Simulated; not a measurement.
**H_i (bond centre, by O) in NbPO5 (P4/nmm), charge +1**

Aim: the structure, spin and electronic states of H_i (bond centre, by O) in NbPO5 (P4/nmm) with charge +1. The model is a cell of 56 host atoms with 1 H put in.

Program: an electronic-structure code. Level of theory: plane-wave PAW DFT, LDA; relaxation and single points of a defect supercell at fixed charge in a uniform background. Results are calculated unless marked as measured.

### Step 1. The structure

The cell holds 57 atoms: 8 Nb, 8 P, 40 O and 1 H. Its edges and angles: a = 9.057 Å, b = 9.057 Å, c = 7.972 Å, α = 90.0°, β = 90.0°, γ = 90.0°. It derives from NbPO5 (space group P4/nmm). Nearest the centre at fractional (0.250, 0.250, 0.494): H57 at 0.00 Å, Nb3 at 0.83 Å, O41 at 0.95 Å, O17 at 2.23 Å, O9 at 2.23 Å, O19 at 2.24 Å, O11 at 2.24 Å, O13 at 3.07 Å. The cell carries charge +1.

Screening for the image-charge correction: ε∞ = (4.22, 4.22, 4.06), ε0 = (14.19, 14.19, 7.81), from a response run on this crystal (DFPT, PBEsol) at that run's own cell.

The cell's shortest repeat is 8.0 Å. The defect is built on the structure that the defect-free cell relaxes to from random displacements, which lies below the symmetric one at these k-points.

### Step 2. Relaxing the atoms, LDA

Each atom starts 0.05 Å or so off its site in a random direction. Forces are taken at the zone centre alone. The cell holds 1 electron fewer than the neutral one, with a uniform background that keeps it neutral on the whole.

qp1.relax_smeared/input.yaml

```yaml
crystal:
  lattice:
    - [6.40424964, 6.40424964, 0.0]
    - [-6.40424964, 6.40424964, 0.0]
    - [0.0, 0.0, 7.97152775]
  atoms:
    - { symbol: Nb, position: [0.24808764, 0.74931989, 0.11013073] }
    - { symbol: Nb, position: [0.75117785, 0.24944301, 0.10972152] }
    - { symbol: Nb, position: [0.25188223, 0.25069562, 0.38987872] }
    - { symbol: Nb, position: [0.74879626, 0.75054538, 0.39025698] }
    - { symbol: P, position: [-3.364e-05, 0.00053437, 0.25045777] }
    - { symbol: P, position: [0.50018883, 0.50013275, 0.24956903] }
    - { symbol: P, position: [-0.00022512, 0.49985968, 0.25041473] }
    - { symbol: P, position: [0.50000443, -0.00052195, 0.24955141] }
    - { symbol: O, position: [0.41181402, 0.39322489, 0.36025149] }
    - { symbol: O, position: [0.90909035, 0.89395668, 0.35788628] }
    - { symbol: O, position: [0.08584942, 0.10635279, 0.36077678] }
    - { symbol: O, position: [0.58673031, 0.60865408, 0.35831407] }
    - { symbol: O, position: [0.23715241, 0.23284412, 0.11017113] }
    - { symbol: O, position: [0.76335861, 0.73267202, 0.11054293] }
    - { symbol: O, position: [0.26304342, 0.76694292, 0.38984679] }
    - { symbol: O, position: [0.7368733, 0.26751756, 0.38945255] }
    - { symbol: O, position: [0.11033399, 0.41255651, 0.35667031] }
    - { symbol: O, position: [0.60752948, 0.91163705, 0.36003851] }
    - { symbol: O, position: [0.39511504, 0.0896834, 0.35887934] }
    - { symbol: O, position: [0.89541198, 0.58657262, 0.36156311] }
    - { symbol: O, position: [0.10490913, 0.91032777, 0.14117081] }
    - { symbol: O, position: [0.60455585, 0.4133977, 0.13844328] }
    - { symbol: O, position: [0.41412527, 0.89368225, 0.13921065] }
    - { symbol: O, position: [0.9132806, 0.39134753, 0.14163148] }
    - { symbol: O, position: [0.08817039, 0.60679217, 0.13977256] }
    - { symbol: O, position: [0.59091336, 0.10605975, 0.14213612] }
    - { symbol: O, position: [0.38965484, 0.58742954, 0.14329497] }
    - { symbol: O, position: [0.89246926, 0.08835932, 0.13992674] }
    - { symbol: Nb, position: [0.2480787, 0.74931315, 0.61013903] }
    - { symbol: Nb, position: [0.75117007, 0.24943978, 0.60973046] }
    - { symbol: Nb, position: [0.25186292, 0.25069389, 0.88988082] }
    - { symbol: Nb, position: [0.74877921, 0.75054577, 0.89026539] }
    - { symbol: P, position: [-4.662e-05, 0.0005484, 0.75045984] }
    - { symbol: P, position: [0.50018163, 0.50011447, 0.74958591] }
    - { symbol: P, position: [-0.000229, 0.49986536, 0.75042315] }
    - { symbol: P, position: [0.49998263, -0.00054608, 0.74953812] }
    - { symbol: O, position: [0.41180371, 0.39320929, 0.86027123] }
    - { symbol: O, position: [0.90903568, 0.89398275, 0.85785974] }
    - { symbol: O, position: [0.0858038, 0.10637009, 0.86080739] }
    - { symbol: O, position: [0.58674738, 0.60861211, 0.8583363] }
    - { symbol: O, position: [0.23707938, 0.23290471, 0.61016802] }
    - { symbol: O, position: [0.76332205, 0.73266307, 0.61053689] }
    - { symbol: O, position: [0.26307309, 0.76697747, 0.88984162] }
    - { symbol: O, position: [0.73681312, 0.26748944, 0.8894443] }
    - { symbol: O, position: [0.11032017, 0.41257123, 0.85670434] }
    - { symbol: O, position: [0.60745749, 0.91160264, 0.86007591] }
    - { symbol: O, position: [0.39505667, 0.08966565, 0.85881314] }
    - { symbol: O, position: [0.89541546, 0.58660172, 0.86155565] }
    - { symbol: O, position: [0.10490975, 0.91033493, 0.6411999] }
    - { symbol: O, position: [0.60451874, 0.41337489, 0.63843076] }
    - { symbol: O, position: [0.41412513, 0.89367272, 0.6391569] }
    - { symbol: O, position: [0.9132613, 0.39135434, 0.64165912] }
    - { symbol: O, position: [0.0881622, 0.60678255, 0.63976048] }
    - { symbol: O, position: [0.59093001, 0.10602943, 0.64215671] }
    - { symbol: O, position: [0.38964481, 0.58743281, 0.64333793] }
    - { symbol: O, position: [0.89248099, 0.08837395, 0.63990016] }
    - { symbol: H, position: [0.25, 0.25, 0.494039] }
  host:
    repeats: [1, 1, 1]
    atoms:
      - { symbol: Nb, position: [0.24808764, 0.74931989, 0.11013073] }
      - { symbol: Nb, position: [0.75117785, 0.24944301, 0.10972152] }
      # ... 54 more atoms of the perfect host
total_charge: 1
basis:
  ecutwfc: 420
  xc_grid: 2
hamiltonian:
  xc: lda
kpoints:
  mp_grid: { grid: [1, 1, 1] }
scf:
  occupations: { method: fermi_dirac, width: 0.01 }
  max_iter: 100
output:
  forces: true
  charged_corrections:
    epsilon: [4.22, 4.22, 4.06]
    static_epsilon: [14.19, 14.19, 7.81]
    defect_position: [0.25, 0.25, 0.494039]
relax:
  f_tol: 0.01
  max_steps: 80
  random_displacement: { amplitude: 0.05, seed: 7 }
checkpoint:
  write: "../qp1.relax_smeared.run"
  compress: false
  write_wavefunctions: true
  write_every: 100000
```

Command:

```bash
> dft run input.yaml --threads 4 --pin off --max-ram 7536MiB --backend cpu --events-out ev --progress --plain --runs-dir out
```

Numbers of over 12 decimals in the logs are rounded to 6 here.

The log of the run:

```text
[... repeated set-up lines and file paths are left out, and long positions are rounded to six places ...]
Engine: dft, x86_64-unknown-linux-gnu
Pseudopotentials: kind: paw
Pseudopotential: Nb, paw, valence charge 13, recommended cutoff 420 eV (normal), Nb.paw
Pseudopotential: P, paw, valence charge 5, recommended cutoff 420 eV (normal), P.paw
Pseudopotential: O, paw, valence charge 6, recommended cutoff 420 eV (normal), O.paw
Pseudopotential: H, paw, valence charge 1, recommended cutoff 420 eV (normal), H.paw
Functional definition: SPW92
  exchange = slater_x
  correlation = pw_c
Crystal: 57 atoms, lattice volume = 653.895 Å³
Basis set: ecut = 420 eV, 12751 PW (Γ), exchange–correlation on 128×128×108 points (8 copies of the dense FFT grid, shifted against one another)
Bands: 249, of which v1, the nominal top of the filled ones, is band 192 counted from 1 (191 counted from 0)
Symmetry: 1 space group operations
k-points: 1
Non-local potential: Nb, projectors of the file, l = 0: 3, l = 1: 2, l = 2: 2, l = 3: 1
Non-local potential: P, projectors of the file, l = 0: 2, l = 1: 2, l = 2: 2
Non-local potential: O, projectors of the file, l = 0: 2, l = 1: 2, l = 2: 1
Non-local potential: H, projectors of the file, l = 0: 2, l = 1: 1
PAW form: soft (Blöchl's): semilocal exchange-correlation on the pseudo side does not see the compensation charge
PAW frozen core: Nb, regenerated for the run's functional, and the local potential with it (the file was generated under x = pbe(κ = 0.804, μ = 0.219515), c = pbe(β = 0.066725))
PAW frozen core: P, regenerated for the run's functional, and the local potential with it (the file was generated under x = pbe(κ = 0.804, μ = 0.219515), c = pbe(β = 0.066725))
PAW frozen core: O, regenerated for the run's functional, and the local potential with it (the file was generated under x = pbe(κ = 0.804, μ = 0.219515), c = pbe(β = 0.066725))
PAW one-centre angular grid: Nb, 590 points (default); XC on 64 Gauss nodes
PAW one-centre angular grid: P, 110 points (default); XC on 64 Gauss nodes
PAW one-centre angular grid: O, 110 points (default); XC on 64 Gauss nodes
PAW one-centre angular grid: H, 110 points (default); XC on 64 Gauss nodes
Initial density: superposition of atomic densities (neutral atoms scaled as one to the charged cell's electrons: chi_scale 0, normalization atom), corrected by the library's trained network
Initial wavefunctions: pseudopotential atomic-orbital guess
Functional: x = slater, c = lda
SCF iter   1: F=—  HF=-63652.607731 eV  |F-HF|=—  |Δ(HF+E_count)|=         —  Δρ=1.55e-1  dr2=3.68e2  ethr=1.77e-3  ⟨swp⟩=8.0  Hψ=1377  notcnv=0  defer=25
preconditioner: auto → LDOS  [insulator: Δε(μ)=0.074 eV  Ē_g=13.064 eV  σ=0.010 eV  W_gap=0.95  n_scr=162 (ndim 8)  ℏωp=25.9 eV  f_vac=0.085  D(μ)=9.44/eV (n_scr^D=48)  ε∞_Penn≈4.9  β→1.0]
SCF iter   2: F=—  HF=-63701.241801 eV  |F-HF|=—  |Δ(HF+E_count)|=    4.86e1  Δρ=2.08e-1  dr2=5.81e2  ethr=1.77e-3  ⟨swp⟩=11.0  Hψ=1134  notcnv=0  defer=48
SCF iter   3: F=—  HF=-63605.071814 eV  |F-HF|=—  |Δ(HF+E_count)|=    9.62e1  Δρ=6.89e-2  dr2=3.67e1  ethr=1.77e-3  ⟨swp⟩=7.0  Hψ=711  notcnv=0  defer=49
SCF iter   4: F=—  HF=-63597.147947 eV  |F-HF|=—  |Δ(HF+E_count)|=    7.92e0  Δρ=3.15e-2  dr2=7.25e0  ethr=1.77e-3  ⟨swp⟩=8.0  Hψ=803  notcnv=0  defer=53
SCF iter   5: F=—  HF=-63596.782125 eV  |F-HF|=—  |Δ(HF+E_count)|=   3.66e-1  Δρ=1.97e-2  dr2=4.78e0  ethr=1.77e-3  ⟨swp⟩=6.0  Hψ=787  notcnv=0  defer=53
SCF iter   6: F=—  HF=-63596.105643 eV  |F-HF|=—  |Δ(HF+E_count)|=   6.76e-1  Δρ=7.06e-3  dr2=5.76e-1  ethr=1.25e-3  ⟨swp⟩=5.0  Hψ=334  notcnv=0  defer=53
SCF iter   7: F=—  HF=-63596.029416 eV  |F-HF|=—  |Δ(HF+E_count)|=   7.62e-2  Δρ=3.92e-3  dr2=1.14e-1  ethr=1.50e-4  ⟨swp⟩=5.0  Hψ=419  notcnv=0  defer=53
SCF iter   8: F=—  HF=-63596.016682 eV  |F-HF|=—  |Δ(HF+E_count)|=   1.27e-2  Δρ=2.07e-3  dr2=3.66e-2  ethr=2.97e-5  ⟨swp⟩=6.0  Hψ=361  notcnv=0  defer=53
SCF iter   9: F=—  HF=-63596.011880 eV  |F-HF|=—  |Δ(HF+E_count)|=   4.80e-3  Δρ=8.75e-4  dr2=6.07e-3  ethr=9.53e-6  ⟨swp⟩=5.0  Hψ=334  notcnv=0  defer=55
SCF iter  10: F=—  HF=-63596.011180 eV  |F-HF|=—  |Δ(HF+E_count)|=   7.00e-4  Δρ=4.51e-4  dr2=1.87e-3  ethr=1.58e-6  ⟨swp⟩=5.0  Hψ=415  notcnv=0  defer=53
SCF iter  11: F=—  HF=-63596.012771 eV  |F-HF|=—  |Δ(HF+E_count)|=   1.59e-3  Δρ=1.58e-4  dr2=2.13e-4  ethr=4.88e-7  ⟨swp⟩=2.0  Hψ=405  notcnv=0  defer=53
SCF iter  12: F=—  HF=-63596.012738 eV  |F-HF|=—  |Δ(HF+E_count)|=   3.37e-5  Δρ=8.12e-5  dr2=5.57e-5  ethr=5.55e-8  ⟨swp⟩=2.0  Hψ=380  notcnv=0  defer=53
SCF iter  13: F=—  HF=-63596.012729 eV  |F-HF|=—  |Δ(HF+E_count)|=   8.09e-6  Δρ=3.87e-5  dr2=9.29e-6  ethr=1.45e-8  ⟨swp⟩=2.0  Hψ=384  notcnv=0  defer=53
SCF iter  14: F=—  HF=-63596.012729 eV  |F-HF|=—  |Δ(HF+E_count)|=   9.34e-7  Δρ=2.01e-5  dr2=2.78e-6  ethr=6.51e-10  ⟨swp⟩=5.0  Hψ=829  notcnv=0
SCF iter  15: F=-63596.012728 eV  HF=-63596.012728 eV  |F-HF|=7.63e-8  |Δ(HF+E_count)|=   3.40e-7  Δρ=6.80e-6  dr2=2.79e-7  ethr=6.51e-10  ⟨swp⟩=5.0  Hψ=725  notcnv=0
SCF 1 converged in 15 iterations: F = -63596.012728 eV  dr2 = 2.79e-7
  greatest PAW one-centre occupation: 0.998 electrons in one spin orbital (limit 2), on the Nb atom at site 28 (counted from 0), in its partial waves of l = 0
relax step   1: F+E_penalty+E_count = -63596.01272811 eV  Δ(F+E_penalty+E_count) = +0.000e0 eV  max|allowed force component| = 9.195e1 eV/Å  Δτ_max = 0.0000 Å  (15 SCF iters, dr2 threshold 2.50e-6 eV, accepted)
[... the SCF cycles and remarks between the steps are left out from here to the last step ...]
relax step   2: F+E_penalty+E_count = -63613.00118272 eV  Δ(F+E_penalty+E_count) = -1.699e1 eV  max|allowed force component| = 1.733e1 eV/Å  Δτ_max = 0.1932 Å  (8 SCF iters, dr2 threshold 1.00e-4 eV, accepted)
relax step   3: F+E_penalty+E_count = -63616.12958065 eV  Δ(F+E_penalty+E_count) = -3.128e0 eV  max|allowed force component| = 8.608e0 eV/Å  Δτ_max = 0.1355 Å  (7 SCF iters, dr2 threshold 1.00e-4 eV, accepted)
relax step   4: F+E_penalty+E_count = -63617.91427545 eV  Δ(F+E_penalty+E_count) = -1.785e0 eV  max|allowed force component| = 4.499e0 eV/Å  Δτ_max = 0.2000 Å  (7 SCF iters, dr2 threshold 1.00e-4 eV, accepted)
relax step   5: F+E_penalty+E_count = -63618.94535965 eV  Δ(F+E_penalty+E_count) = -1.031e0 eV  max|allowed force component| = 2.366e0 eV/Å  Δτ_max = 0.1945 Å  (7 SCF iters, dr2 threshold 1.00e-4 eV, accepted)
relax step   6: F+E_penalty+E_count = -63619.54606980 eV  Δ(F+E_penalty+E_count) = -6.007e-1 eV  max|allowed force component| = 3.303e0 eV/Å  Δτ_max = 0.1949 Å  (6 SCF iters, dr2 threshold 1.00e-4 eV, accepted)
[...]
relax step  25: F+E_penalty+E_count = -63621.98760452 eV  Δ(F+E_penalty+E_count) = -1.920e-3 eV  max|allowed force component| = 2.188e-1 eV/Å  Δτ_max = 0.0354 Å  (6 SCF iters, dr2 threshold 1.72e-5 eV, accepted)
relax step  26: F+E_penalty+E_count = -63621.99705590 eV  Δ(F+E_penalty+E_count) = -9.451e-3 eV  max|allowed force component| = 1.072e-1 eV/Å  Δτ_max = 0.0343 Å  (6 SCF iters, dr2 threshold 1.39e-5 eV, accepted)
relax step  27: F+E_penalty+E_count = -63621.99955201 eV  Δ(F+E_penalty+E_count) = -2.496e-3 eV  max|allowed force component| = 6.158e-2 eV/Å  Δτ_max = 0.0158 Å  (6 SCF iters, dr2 threshold 2.76e-6 eV, accepted)
relax step  28: F+E_penalty+E_count = -63622.00023328 eV  Δ(F+E_penalty+E_count) = -6.813e-4 eV  max|allowed force component| = 2.967e-2 eV/Å  Δτ_max = 0.0096 Å  (6 SCF iters, dr2 threshold 9.10e-7 eV, accepted)
relax step  29: F+E_penalty+E_count = -63622.00063645 eV  Δ(F+E_penalty+E_count) = -4.032e-4 eV  max|allowed force component| = 2.732e-2 eV/Å  Δτ_max = 0.0084 Å  (6 SCF iters, dr2 threshold 2.04e-7 eV, accepted)
relax step  30: F+E_penalty+E_count = -63622.00096472 eV  Δ(F+E_penalty+E_count) = -3.283e-4 eV  max|allowed force component| = 2.090e-2 eV/Å  Δτ_max = 0.0146 Å  (7 SCF iters, dr2 threshold 1.73e-7 eV, accepted)
relax step  31: F+E_penalty+E_count = -63622.00108963 eV  Δ(F+E_penalty+E_count) = -1.249e-4 eV  max|allowed force component| = 1.642e-2 eV/Å  Δτ_max = 0.0054 Å  (6 SCF iters, dr2 threshold 2.55e-7 eV, accepted)
relax step  32: F+E_penalty+E_count = -63622.00091553 eV  Δ(F+E_penalty+E_count) = +1.741e-4 eV  max|allowed force component| = 3.244e-2 eV/Å  Δτ_max = 0.0095 Å  (6 SCF iters, dr2 threshold 1.58e-7 eV, rejected (line search))
relax step  33: F+E_penalty+E_count = -63622.00108960 eV  Δ(F+E_penalty+E_count) = +2.235e-8 eV  max|allowed force component| = 1.639e-2 eV/Å  Δτ_max = 0.0000 Å  (7 SCF iters, accepted)
relax step  34: F+E_penalty+E_count = -63622.00093094 eV  Δ(F+E_penalty+E_count) = +1.587e-4 eV  max|allowed force component| = 3.195e-2 eV/Å  Δτ_max = 0.0091 Å  (6 SCF iters, dr2 threshold 1.66e-7 eV, rejected (line search))
relax step  35: F+E_penalty+E_count = -63622.00122581 eV  Δ(F+E_penalty+E_count) = -1.362e-4 eV  max|allowed force component| = 1.065e-2 eV/Å  Δτ_max = 0.0045 Å  (7 SCF iters, accepted)
relax step  36: F+E_penalty+E_count = -63622.00124128 eV  Δ(F+E_penalty+E_count) = -1.548e-5 eV  max|allowed force component| = 1.040e-2 eV/Å  Δτ_max = 0.0103 Å  (7 SCF iters, accepted)
SCF iter   1: F=—  HF=-63621.999393 eV  |F-HF|=—  |Δ(HF+E_count)|=         —  Δρ=1.37e-4  dr2=8.79e-5  ethr=1.05e-7  ⟨swp⟩=5.0  Hψ=599  notcnv=0  defer=49
SCF iter   2: F=—  HF=-63622.001273 eV  |F-HF|=—  |Δ(HF+E_count)|=   1.88e-3  Δρ=7.11e-5  dr2=2.02e-5  ethr=2.29e-8  ⟨swp⟩=2.0  Hψ=365  notcnv=0  defer=49
SCF iter   3: F=—  HF=-63622.001269 eV  |F-HF|=—  |Δ(HF+E_count)|=   3.82e-6  Δρ=4.10e-5  dr2=7.78e-6  ethr=5.25e-9  ⟨swp⟩=2.0  Hψ=327  notcnv=0  defer=49
SCF iter   4: F=—  HF=-63622.001267 eV  |F-HF|=—  |Δ(HF+E_count)|=   1.57e-6  Δρ=9.44e-6  dr2=6.96e-7  ethr=2.03e-9  ⟨swp⟩=2.0  Hψ=327  notcnv=0  defer=49
SCF iter   5: F=—  HF=-63622.001267 eV  |F-HF|=—  |Δ(HF+E_count)|=   9.57e-8  Δρ=4.66e-6  dr2=1.43e-7  ethr=1.81e-10  ⟨swp⟩=3.0  Hψ=364  notcnv=0  defer=49
SCF iter   6: F=-63622.001267 eV  HF=-63622.001267 eV  |F-HF|=1.11e-8  |Δ(HF+E_count)|=   2.04e-8  Δρ=1.83e-6  dr2=2.28e-8  ethr=2.60e-11  ⟨swp⟩=4.0  Hψ=729  notcnv=0
SCF 37 converged in 6 iterations: F = -63622.001267 eV  dr2 = 2.28e-8
relax step  37: F+E_penalty+E_count = -63622.00126703 eV  Δ(F+E_penalty+E_count) = -2.575e-5 eV  max|allowed force component| = 8.622e-3 eV/Å  Δτ_max = 0.0019 Å  (6 SCF iters, accepted)
NSCF: frozen V_eff on 1 k-points
the band table was solved once a step of the walk had ended and its energy, with any forces and stress, was formed, with the checks that follow a solve (1148 applications of the Hamiltonian). They found nothing against the state; [...]
SCF converged after 6 iterations
Free energy (F): -63622.001267 eV
Harris-Foulkes:  -63622.001267 eV  (|F-HF|=1.11e-8)
Internal energy: -63622.001267 eV  (E = F + TS)
E sigma→0 (E₀):  -63622.001267 eV
Fermi energy:    7.360631 eV
--- Per-component energies (eV) ---
  E_band       = -2336.529971
  E_kinetic    = 10812.469367
  E_local      = -25199.299520  (includes V_loc(G=0)·N_el)
  E_nonlocal   = 3206.951568
  E_hartree    = 8599.361844
  E_xc         = -4788.285404
  E_vxc        = -5921.928258  (∫ρ·V_xc dr)
  E_paw        = -33933.760036  (= ΣΔE_a)
  E_vpaw       = -2433.548266  (= ΣTr[D̂ρ^β])
  E_aug_tail   = 0.100744  (compensation charges beyond the density's cutoff)
  E_ewald      = -22327.761056
  E_core_change = 8.221226  (= ΣΔE_core)
  E_smearing   = -0.000000  (= −TS)
  E_closure    = -0.000000  (closes the sum)
  E_deformation_potential = 14.833900  (in the stress; not in F)
  Σ components = -63622.001267   (vs F -63622.001267, Δ=0.00e0)
--- Forces (eV/Å), atoms counted from 1 ---
  atom   1  Nb     0.00191061     0.00488671     0.00272510
  atom   2  Nb    -0.00171547    -0.00079224    -0.00432587
  atom   3  Nb     0.00289064    -0.00187037    -0.00334999
  [... 5 atoms left out ...]
  atom   9  O      0.00072321    -0.00098591    -0.00039217
  [... 1 atom left out ...]
  atom  11  O      0.00007669     0.00111560     0.00123847
  [... 1 atom left out ...]
  atom  13  O     -0.00104118     0.00414454     0.00046246
  [... 3 atoms left out ...]
  atom  17  O      0.00099290    -0.00057421     0.00030408
  [... 1 atom left out ...]
  atom  19  O     -0.00380900    -0.00046827     0.00446050
  [... 11 atoms left out ...]
  atom  31  Nb     0.00000618     0.00194179     0.00006908
  [... 9 atoms left out ...]
  atom  41  O     -0.00021915    -0.00570554    -0.00200640
  [... 3 atoms left out ...]
  atom  45  O     -0.00112003     0.00063454     0.00040417
  [... 11 atoms left out ...]
  atom  57  H     -0.00034862     0.00068519    -0.00057349
  max |Σ_I F_I| component: 2.71e-5 eV/Å
--- Charged-cell corrections in eV (Makov–Payne, q = +1.000 e, ε = [14.190, 14.190, 7.810]) ---
  F (periodic)     = -63622.001267  (uncorrected; the corrections below are reported, never added to it)
  E_corr1          = +0.200344  (monopole, q²α_M/2ε̄L, of the cell on which ε is isotropic)
  F Makov-Payne    = -63621.800923  (F + E_corr1; no measured alignment; for a localised charge, not one spread in a band: unchecked)
  no potential alignment in this run, which stands beside a crystal: run the host's input off dft write-host-input, and read the two finished runs by dft place-levels (neither reads a slab, a wire or a sheet, whose cell leaves a vacuum)
--- Band table (eV) ---
  k-point 0: bands = ["-49.1691", "-49.0289", "-48.5842", "-48.5555", [... 241 left out ...] "15.9785", "16.0387", "16.0721", "16.1228"]
--- Relaxed structure (37 steps of the walk, 34 accepted, 0 SCFs on fresh bases) ---
  F+E_penalty+E_count = -63622.00126703 eV   max|allowed force component| = 8.622e-3 eV/Å
  atoms:
    - { symbol: Nb, position: [0.249001, 0.749861, 0.106970] }
    - { symbol: Nb, position: [0.747143, 0.251301, 0.107969] }
    - { symbol: Nb, position: [0.243524, 0.252057, 0.367616] }
    [... 5 atoms left out ...]
    - { symbol: O, position: [0.407307, 0.396140, 0.351772] }
    [... 1 atom left out ...]
    - { symbol: O, position: [0.081951, 0.112748, 0.358785] }
    [... 1 atom left out ...]
    - { symbol: O, position: [0.262462, 0.249668, 0.114960] }
    [... 3 atoms left out ...]
    - { symbol: O, position: [0.103322, 0.410627, 0.357826] }
    [... 1 atom left out ...]
    - { symbol: O, position: [0.384391, 0.084692, 0.349861] }
    [... 11 atoms left out ...]
    - { symbol: Nb, position: [0.248677, 0.250299, 0.888618] }
    [... 9 atoms left out ...]
    - { symbol: O, position: [0.299839, 0.241072, 0.603039] }
    [... 3 atoms left out ...]
    - { symbol: O, position: [0.110624, 0.410033, 0.846887] }
    [... 11 atoms left out ...]
    - { symbol: H, position: [0.407443, 0.208478, 0.607500] }
```

Run time: 1.9 min. Hardware: 4 threads of Intel Xeon Platinum 8259CL at 2.50GHz (Skylake/Cascade Lake), shared host; peak memory 0.87 GiB.

(Continued in part 2 of 2.)

[Logs are printed without paths, hosts, clocks, repeated set-up lines and the standing remarks that a program may print on its own settings, such as how far it seeks lower states.]

[Hosts, paths, dates, database ids (printed as entryN), source tags and the programs' standing remarks are cut or masked in the printed files.]

[A defect's name tells the site on which it was built; relaxed atoms can leave that site.]

[For some hosts the program warned that the k-mesh of the response run may be too coarse for force constants and the static dielectric constant; such warnings are not shown here.]
